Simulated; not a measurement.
# SrBr2 (Pnma): Br_i (9-fold void), q = +1, part 2 of 2

Aim: the structure, spin and electronic states of Br_i (9-fold void) in SrBr2 (Pnma) with charge +1. The model is a cell of 48 host atoms with 1 Br put in.

Plane-wave PAW DFT, PBEsol; relaxation and single points of a defect supercell at fixed charge in a uniform background.

So far. Step 2 (Relaxation, PBEsol): After 80 cycles the residual stands at 0.12, against 0.42 at cycle 41 and a least value of 0.093. The cap of 80 cycles in the input ended the loop. Step 3 (Relaxation): Among the atoms that came to bonding distance: Br25–Br49 2.65 Å (from 3.14); Br36–Br49 2.49 Å (from 3.14).

### Step 4. Single point on the relaxed structure

Level of this step: plane-wave PAW DFT, PBEsol; single point of a charged defect supercell on the structure relaxed with PBEsol.

This run also reports how far each state near the gap is spread.

Contents of qp1.point/input.yaml:

```yaml
crystal:
  checkpoint: "../qp1.relax_smeared.run"
  host: checkpoint
total_charge: 1
basis:
  ecutwfc: 420
  xc_grid: 2
hamiltonian:
  xc: pbesol
kpoints:
  mp_grid: { grid: [1, 1, 1] }
scf:
  occupations: { method: fermi_dirac, width: 0.01 }
  max_iter: 80
output:
  forces: true
  eigenvalues: true
  charged_corrections:
    epsilon: [3.26, 3.26, 3.29]
    static_epsilon: [6.43, 6.55, 6.35]
    defect_position: [0.560456, 0.60816, 0.297704]
  eigenstates: { localisation: true }
  populations: true
  band_densities: [{ bands: [v1, v1] }, { bands: [c1, c1] }]
  write_density: true
  write_potential: true
  volumetric_format: npy
checkpoint:
  read: "../qp1.relax_smeared.run"
  write: "../qp1.point.run"
  compress: false
  write_wavefunctions: false
  write_every: 100000
```

Command:

```console
$ dft run input.yaml --threads 4 --pin off --max-ram 6594MiB --backend cpu --events-out ev --progress --plain --runs-dir out
```

Numbers of over 12 decimals in the logs are rounded to 6 here.

Log:

```text
[...]
crystal.checkpoint: the structure is that of <dir>, a `relax` run, at its step 15: its result, under pbesol at a charge of 1 e; 49 atoms read, 0 with a starting moment; crystal.structure_sha256 for this input is
[...]
Crystal: 49 atoms, lattice volume = 1620.549 Å³
Basis set: ecut = 420 eV, 31671 PW (Γ), exchange–correlation on 200×200×200 points (8 copies of the dense FFT grid, shifted against one another)
Bands: 244, of which v1, the nominal top of the filled ones, is band 195 counted from 1 (194 counted from 0)
Symmetry: 1 space group operations
[...]
k-points: 1
[...]
Stability of the state it starts from, as read at its close in the unpolarized treatment: not read negative (Ritz values of 1 − χ₀K, real part plus size of imaginary part, from 1.0 to 1.6, by its mixing steps under no symmetry)
[...]
SCF iter   1: F=—  HF=-146284.249830 eV  |F-HF|=—  |Δ(HF+E_count)|=         —  Δρ=9.39e-7  dr2=3.29e-8  ethr=2.67e-11  ⟨swp⟩=5.0  Hψ=600  notcnv=0
[...]
SCF iter   2: F=-146284.249830 eV  HF=-146284.249830 eV  |F-HF|=1.32e-8  |Δ(HF+E_count)|=   8.03e-9  Δρ=3.72e-7  dr2=5.17e-9  ethr=8.44e-12  ⟨swp⟩=10.0  Hψ=1583  notcnv=0
SCF 1 converged in 2 iterations: F = -146284.249830 eV  dr2 = 5.17e-9
[...]
SCF converged after 2 iterations
Free energy (F): -146284.249830 eV
[...]
Internal energy: -146284.249830 eV  (E = F + TS)
E sigma→0 (E₀):  -146284.249830 eV
Fermi energy:    3.816501 eV
[...]
--- Forces (eV/Å), atoms counted from 1 ---
  atom   1  Sr    -0.00281386    -0.00015456    -0.00004155
  atom   2  Sr    -0.00098201     0.00007993    -0.00887461
  [... 3 atoms left out ...]
  atom   6  Sr     0.00135197    -0.00389566     0.00969827
  [... 1 atom left out ...]
  atom   8  Sr     0.00069802     0.00368719     0.00971416
  [... 9 atoms left out ...]
  atom  18  Br    -0.00034291    -0.00226461    -0.00305794
  [... 1 atom left out ...]
  atom  20  Br    -0.00048067     0.00174460    -0.00295242
  [... 4 atoms left out ...]
  atom  25  Br     0.00641743     0.00125382     0.00018600
  [... 6 atoms left out ...]
  atom  32  Br    -0.00016580    -0.00019422    -0.00453718
  [... 3 atoms left out ...]
  atom  36  Br    -0.00633116    -0.00072920    -0.00127890
  [... 9 atoms left out ...]
  atom  46  Br     0.00037416     0.00077064    -0.00226772
  [... 1 atom left out ...]
  atom  48  Br     0.00020530    -0.00107453    -0.00276965
  atom  49  Br     0.00397163     0.00076618     0.00431550
  max |Σ_I F_I| component: 1.59e-5 eV/Å
[...]
F Makov-Payne    = n/a  (the rows are of the electrons' constant alone; dft place-levels tells what screens the charge)
[...]
--- Band table (eV) ---
[...]
--- Löwdin populations: 49 sites ---
  site symbol       q [e]
     0     Sr      8.4177
     1     Sr      8.4145
  [... 3 atoms left out ...]
     5     Sr      8.4194
  [... 1 atom left out ...]
     7     Sr      8.4194
  [... 9 atoms left out ...]
    17     Br      7.6691
  [... 1 atom left out ...]
    19     Br      7.6690
  [... 4 atoms left out ...]
    24     Br      7.3212
  [... 6 atoms left out ...]
    31     Br      7.6665
  [... 3 atoms left out ...]
    35     Br      7.2165
  [... 9 atoms left out ...]
    45     Br      7.6751
  [... 1 atom left out ...]
    47     Br      7.6751
    48     Br      6.9863
  spilling = 0.009710 (of n_electrons = 390.000000)
--- Band densities, each state counted as filled ---
  window                                       electrons  max residual (eV)  cut levels
  bands: [v1, v1]                               2.000000             3.2e-9           0
  bands: [c1, c1]                               2.000000             5.6e-5           0
```

Wall time 9.6 s (4 threads of Arm Neoverse V1, shared host); peak memory 1.7 GiB.

States next to the filling edge at the first k-point, on the run's own zero (eigenstates.tsv). The participation number counts the atoms that a state is spread over, of 49; bands count from 0.

```
spin  band  energy (eV)  occupation  participation  largest share on  share
both   189        2.825        2.00           17.5              Br38   0.13
both   190        2.840        2.00           16.3              Br40   0.11
both   191        2.923        2.00           24.6              Br38   0.07
both   192        2.980        2.00            7.1              Br49   0.21
both   193        2.999        2.00            4.4              Br27   0.45
both   194        3.067        2.00           25.7              Br47   0.06
both   195        4.566        0.00            3.4              Br49   0.38
both   196        7.417        0.00           46.9               Sr4   0.03
both   197        7.886        0.00           41.9               Sr4   0.04
both   198        8.102        0.00           29.8              Sr14   0.08
both   199        8.251        0.00           23.2               Sr4   0.10
```

Under PBEsol at the zone centre alone, the highest filled state is spread over 26 of 49 atoms, and the lowest empty one, 1.50 eV above it, is spread over 3 of 49 atoms.

Löwdin populations of the atoms near the centre, and their excess over far atoms of the same element, which can also hold differences between inequivalent host sites (the log counts sites from 0):

```csv
atom,distance from the centre (Å),electrons,excess
Br49,0.60,6.986,-0.681
Br36,2.51,7.217,-0.451
Br25,2.89,7.321,-0.346
Sr8,3.13,8.419,0.003
Sr6,3.14,8.419,0.003
Br32,3.16,7.667,-0.001
Br48,3.19,7.675,0.008
Br46,3.19,7.675,0.008
```

Smooth density of the highest filled band in the ab plane at fractional z = 0.298, through the centre, with atoms of Sr and Br within 0.45 Å of it.

Values in units of 1e-2 Å⁻³, 13 rows by 16 columns, each cell a mean:
```
0.3 0.2 0.0 0.0 0.0 0.2 0.1 0.0 0.0 0.0 0.0 0.0 0.0 0.0 0.0 0.1
0.2 0.0 0.0 0.0 0.1 0.1 0.0 0.0 0.0 0.0 0.0 0.0 0.0 0.0 0.0 0.1
0.0 0.0 0.0 0.0 0.3 0.1 0.0 0.0 0.0 0.0 0.0 0.0 0.1 0.0 0.0 0.0
0.4 1.0 0.2 0.0 0.0 0.0 0.0 0.0 0.0 0.0 0.0 0.0 0.1 0.0 0.0 0.0
0.9 1.0 0.1 0.0 0.0 0.0 0.0 0.0 0.1 0.1 0.0 0.0 0.1 0.0 0.0 0.1
2.2 1.3 0.1 0.0 0.0 0.0 0.0 0.2 0.1 0.1 0.0 0.0 0.0 0.0 0.0 0.2
0.3 0.1 0.0 0.0 0.1 0.0 0.0 0.2 0.1 0.0 0.0 0.0 0.1 0.3 0.1 0.1
0.0 0.0 0.0 0.0 0.0 0.0 0.0 0.0 0.0 0.0 0.0 0.0 0.2 0.6 0.1 0.0
0.0 0.0 0.0 0.0 0.1 0.0 0.0 0.0 0.0 0.0 0.0 0.4 1.2 0.2 0.0 0.0
0.1 0.0 0.0 0.0 0.0 0.0 0.0 0.0 0.0 0.2 0.1 0.1 0.1 0.0 0.0 0.1
0.0 0.0 0.0 0.0 0.0 0.0 0.0 0.0 0.3 1.0 0.2 0.0 0.0 0.0 0.0 0.0
0.0 0.0 0.0 0.0 0.0 0.0 0.0 0.1 0.8 0.2 0.0 0.0 0.0 0.0 0.0 0.0
0.0 0.0 0.0 0.0 0.0 0.0 0.0 0.1 0.3 0.1 0.0 0.0 0.0 0.0 0.0 0.0
```
Columns run along a (14.4 Å), rows up along b (14.4 Å). Atoms in or near the plane, at fractional coordinates: Sr at (0.30, 0.35), Sr at (0.81, 0.85), Br at (0.07, 0.63), Br at (0.56, 0.14), Br at (0.35, 0.88), Br at (0.82, 0.39), Br at (0.52, 0.57).

Smooth density of the lowest empty band in the ab plane at fractional z = 0.298, through the centre, with atoms of Sr and Br within 0.45 Å of it.

Ten even steps from '0' (0.00 Å⁻³) to '9' (0.27 Å⁻³), each cell a mean:
```
00000000000000000000000000000000000000000
00000000000000000000000000000000000000000
00000000000000000000000000000000000000000
00000000000000000000000000000000000000000
00000000000000000000000000000000000000000
00000000000000000000000000000000000000000
00000000000000000000110000000000000000000
00000000000000000011100100000000000000000
00000000000000000000378410000000000000000
00000000000000000014982100000000000000000
00000000000000000001169620000000000000000
00000000000000000002785100000000000000000
00000000000000000000000000000000000000000
00000000000000000000122100000000000000000
00000000000000000000000000000000000000000
00000000000000000000000000000000000000000
00000000000000000000000000000000000000000
00000000000000000000000000000000000000000
00000000000000000000000000000000000000000
00000000000000000000000000000000000000000
00000000000000000000000000000000000000000
00000000000000000000000000000000000000000
00000000000000000000000000000000000000000
00000000000000000000000000000000000000000
```
Columns run along a (14.4 Å), rows up along b (14.4 Å). Atoms in or near the plane, at fractional coordinates: Sr at (0.30, 0.35), Sr at (0.81, 0.85), Br at (0.07, 0.63), Br at (0.56, 0.14), Br at (0.35, 0.88), Br at (0.82, 0.39), Br at (0.52, 0.57).

Electrostatic potential energy in the ab plane at fractional z = 0.298, through the centre, with atoms of Sr and Br within 0.45 Å of it. With pseudopotentials it is smooth inside the atoms' cores, unlike the true potential.

Ten even steps from '0' (-64 eV) to '9' (10 eV), each cell a mean:
```
99999988999999999999999999999999999999999
99999999999975468999999999999999887788999
98899999998510048999999999999997411268999
99999999998411489999999999999973000278999
99999999999888999999999999999873124789999
99999999999999999999999999999988888999999
99999999998888999988899999999999999999999
97435899887678999988899999999999999999999
50003899876788999999865689999998899999999
30148999888899999996100279999998999999998
88899999999999999973001589999999999999999
99999999999999999986457999999999999999999
99999999999999999999999999999999998999999
99999999999988888999887899999997423699999
99999999998521268999878899999961002799999
99999999973000278999999999999963247999999
99999999873014789999999999999998899999999
99999999987788999999999999999999999999999
99999999999999999999999888999988778999999
99999999999999999999973115899875578999999
99999999999999999999710016999876789999999
99999999999999999999732479999888999999999
99999999999999999999999999999999999999999
99999999999999999999999999999999999999999
```
Columns run along a (14.4 Å; values clipped at the 3rd and 97th percentile), rows up along b (14.4 Å). Atoms in or near the plane, at fractional coordinates: Sr at (0.30, 0.35), Sr at (0.81, 0.85), Br at (0.07, 0.63), Br at (0.56, 0.14), Br at (0.35, 0.88), Br at (0.82, 0.39), Br at (0.52, 0.57).

### Step 5. A variation

The same structure is run with another model, to see what that does to the forces and levels; the change is named below.

Contents of qp1.try1/input.yaml:

```yaml
crystal:
  lattice:
    - [-11.22793369, 4.68531584, 7.70129138]
    - [11.22793369, -4.68531584, 7.70129138]
    - [11.22793369, 4.68531584, -7.70129138]
  atoms:
    - { symbol: Sr, position: [0.19505664, 0.48861409, 0.54270833] }
    - { symbol: Sr, position: [0.19442228, 0.9808846, 0.0357787] }
[... 3 atom lines left out ...]
    - { symbol: Sr, position: [0.29370641, 0.52558058, 0.94609508] }
[... 1 atom line left out ...]
    - { symbol: Sr, position: [0.82865702, 0.52556345, 0.48107355] }
    - { symbol: Sr, position: [0.29856762, 0.3450624, 0.29567684] }
[... 2 atom lines left out ...]
    - { symbol: Sr, position: [0.80703813, 0.8479474, 0.29016608] }
[... 5 atom lines left out ...]
    - { symbol: Br, position: [0.13151611, 0.4884597, 0.03637829] }
[... 1 atom line left out ...]
    - { symbol: Br, position: [0.70127329, 0.48845654, 0.6061168] }
[... 4 atom lines left out ...]
    - { symbol: Br, position: [0.44188213, 0.39028785, 0.19743832] }
[... 6 atom lines left out ...]
    - { symbol: Br, position: [0.68026293, 0.6142596, 0.18323608] }
[... 3 atom lines left out ...]
    - { symbol: Br, position: [0.56657829, 0.72609451, 0.40885881] }
[... 9 atom lines left out ...]
    - { symbol: Br, position: [0.43105274, 0.75701705, 0.05509254] }
[... 1 atom line left out ...]
    - { symbol: Br, position: [0.95117726, 0.75701212, 0.5752135] }
    - { symbol: Br, position: [0.52199414, 0.57486155, 0.3020317] }
  host:
    repeats: [1, 1, 1]
    atoms:
      - { symbol: Sr, position: [0.19314351, 0.48405611, 0.5409126] }
      - { symbol: Sr, position: [0.19314351, 0.98405611, 0.0409126] }
      # ... 46 more atoms of the perfect host
total_charge: 1
basis:
  ecutwfc: "33.1 Ry"
  xc_grid: 2
hamiltonian:
  xc: lda
kpoints:
  mp_grid: { grid: [1, 1, 1] }
scf:
  occupations: { method: fermi_dirac, width: 0.01 }
  max_iter: 80
output:
  forces: true
  eigenvalues: true
  charged_corrections:
    epsilon: [3.26, 3.26, 3.29]
    static_epsilon: [6.43, 6.55, 6.35]
    defect_position: [0.560456, 0.60816, 0.297704]
```

Log:

```text
[...]
Crystal: 49 atoms, lattice volume = 1620.549 Å³
Basis set: ecut = 450.348442 eV, 35153 PW (Γ), exchange–correlation on 200×200×200 points (8 copies of the dense FFT grid, shifted against one another)
Bands: 244, of which v1, the nominal top of the filled ones, is band 195 counted from 1 (194 counted from 0)
Symmetry: 1 space group operations
[...]
k-points: 1
[...]
SCF iter   1: F=—  HF=-144112.095444 eV  |F-HF|=—  |Δ(HF+E_count)|=         —  Δρ=5.35e-3  dr2=8.65e-1  ethr=1.77e-3  ⟨swp⟩=11.0  Hψ=1434  notcnv=0  defer=17
[...]
SCF iter   3: F=—  HF=-144111.769594 eV  |F-HF|=—  |Δ(HF+E_count)|=   6.94e-2  Δρ=7.36e-4  dr2=1.88e-2  ethr=4.65e-5  ⟨swp⟩=4.0  Hψ=402  notcnv=0  defer=27
automatic band count: iteration 3 solves 226 bands in place of 244: the levels show a gap, and the empty bands left out lie too high to hold charge; the band table lists the bands solved (type scf.n_extra_bands for more)
SCF iter   4: F=—  HF=-144111.765523 eV  |F-HF|=—  |Δ(HF+E_count)|=   4.07e-3  Δρ=3.41e-4  dr2=4.72e-3  ethr=4.83e-6  ⟨swp⟩=4.0  Hψ=485  notcnv=0  defer=27
[...]
SCF iter   9: F=-144111.764687 eV  HF=-144111.764687 eV  |F-HF|=5.82e-9  |Δ(HF+E_count)|=   6.42e-8  Δρ=7.61e-7  dr2=1.75e-8  ethr=2.56e-11  ⟨swp⟩=18.0  Hψ=1268  notcnv=0
SCF 1 converged in 9 iterations: F = -144111.764687 eV  dr2 = 1.75e-8
[...]
SCF converged after 9 iterations
Free energy (F): -144111.764687 eV
[...]
Internal energy: -144111.764687 eV  (E = F + TS)
E sigma→0 (E₀):  -144111.764687 eV
Fermi energy:    3.612704 eV
[...]
--- Forces (eV/Å), atoms counted from 1 ---
  atom   1  Sr     0.01136919    -0.00012597     0.00001944
  atom   2  Sr     0.00583226     0.00007891     0.01117570
  [... 3 atoms left out ...]
  atom   6  Sr    -0.00185596     0.01227227     0.01599750
  [... 1 atom left out ...]
  atom   8  Sr    -0.00245990    -0.01245915     0.01606235
  [... 9 atoms left out ...]
  atom  18  Br     0.00612324     0.01065880    -0.03019732
  [... 1 atom left out ...]
  atom  20  Br     0.00598008    -0.01115788    -0.03007457
  [... 4 atoms left out ...]
  atom  25  Br     0.10581279     0.00116863     0.05236453
  [... 6 atoms left out ...]
  atom  32  Br     0.01114302    -0.00018819    -0.03583227
  [... 3 atoms left out ...]
  atom  36  Br    -0.04900627    -0.00067839    -0.05606124
  [... 9 atoms left out ...]
  atom  46  Br    -0.06634514     0.01395452     0.02344419
  [... 1 atom left out ...]
  atom  48  Br    -0.06648501    -0.01425855     0.02295461
  atom  49  Br    -0.02102470     0.00076107    -0.01900808
  max |Σ_I F_I| component: 1.96e-5 eV/Å
[...]
--- Band table (eV) ---
[...]
```

The job ended after 15 s (4 threads; peak memory 1.6 GiB; 56 s of CPU time).

The change under test: hamiltonian.xc = "lda" (was "pbesol") and basis.ecutwfc = "33.1 Ry" (was 420). Keys that steer the run, such as step limits, occupations and the start, can differ too, as the input shows.

With another functional, other potentials or another cell content the total energies don't compare. The largest force component is 0.106 eV/Å.

### Step 6. Results

| Item | Value |
| --- | --- |
| charge | +1 |
| total moment | none, the run has no spin polarisation |
| energy gained in the first finished relaxation of this state as set up | 1.22 eV, from the start as set up |
| largest displacement from the places given at the start | 0.63 Å |
| neighbours of Br49 | Br 2.49, Br 2.65, Br 3.16, Br 3.16, Sr 3.25, Sr 3.25 Å |
| highest filled state at the first k-point | spread over 26 of 49 atoms |
| lowest empty state at the first k-point | 1.50 eV above it, spread over 3 of 49 atoms |

What this shows: At charge +1 the cell relaxes by 1.22 eV from its start (a figure that depends in part on that start) in its first finished relaxation; after the last one (PBEsol) atoms stand up to 0.63 Å from the places given at the start; at the first k-point the highest filled state is spread over 26 of 49 atoms and the lowest empty one lies 1.50 eV above it. The energy fell by 1.219 eV from the randomly displaced start; against the sites as typed, Br36 ends farthest off, by 0.63 Å, once the mean shift is taken out. Fixed occupations did not converge here, and a width of 0.01 eV did. Keep in mind: sampling at the zone centre alone can move energies of charged and open-shell states by tenths of an eV or more in cells of this size; PBEsol makes the gap too small and tends to spread out bound carriers.

[Logs are printed without paths, hosts, clocks, repeated set-up lines and the standing remarks that a program may print on its own settings, such as how far it seeks lower states.]

[Hosts, paths, dates, database ids (printed as entryN), source tags and the programs' standing remarks are cut or masked in the printed files.]

[A defect's name tells the site on which it was built; relaxed atoms can leave that site.]

[For some hosts the program warned that the k-mesh of the response run may be too coarse for force constants and the static dielectric constant; such warnings are not shown here.]
